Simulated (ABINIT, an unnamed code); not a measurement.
An input for ABINIT 10.8.3.22 (patched build) (BaS (Fm-3m)):

```
acell 3*1.0 Angstrom
rprim 
  0.000000000000 3.193750000000 3.193750000000
  3.193750000000 0.000000000000 3.193750000000
  3.193750000000 3.193750000000 0.000000000000
ntypat 2
znucl 56 16
natom 2
typat 1 2
xred 
  0.000000000000 0.000000000000 0.000000000000
  0.500000000000 0.500000000000 0.500000000000
pp_dirpath "pseudos"
pseudos "Ba.upf, S.upf"
ecut 21
ngkpt 4 4 4
nshiftk 1
shiftk 0.11 0.21 0.31
kptopt 3
chksymbreak 0
iscf -2
irdden 1
istwfk *1
nband 22
nbdbuf 4
tolwfr 1e-09
nstep 60
prtvol 0
indata_prefix "in"
outdata_prefix "out"
tmpdata_prefix "tmp"
```

```sh
abinit run.abi > log
```

Question: Estimate wall time and host memory on 1 MPI rank of Arm Neoverse V1, shared host.

It took 42 s; on shared hardware allow 21 s to 85 s. Peak host memory was 0.1 GiB.

[Paths, hosts, dates, memory and timing lines, banners, echoed tables and standing remarks are left out of the program output.]

[Logs are printed without paths, hosts, clocks, repeated set-up lines and the standing remarks that a program may print on its own settings, such as how far it seeks lower states.]

[Runs of the session that timed out or met a known fault of the program may be left out.]

[Hosts, paths, dates, database ids (printed as entryN), source tags and the programs' standing remarks are cut or masked in the printed files.]

[G0W0 gaps are taken among the corrected bands and points alone; a level outside them can change the order at an edge.]

[Where the unnamed code stands beside ABINIT at settings called matched, ABINIT's density can come from a denser mesh and the files from another edition; pairs whose starting gaps differed by over 0.03 eV were left out, so agreement reads better than it is.]
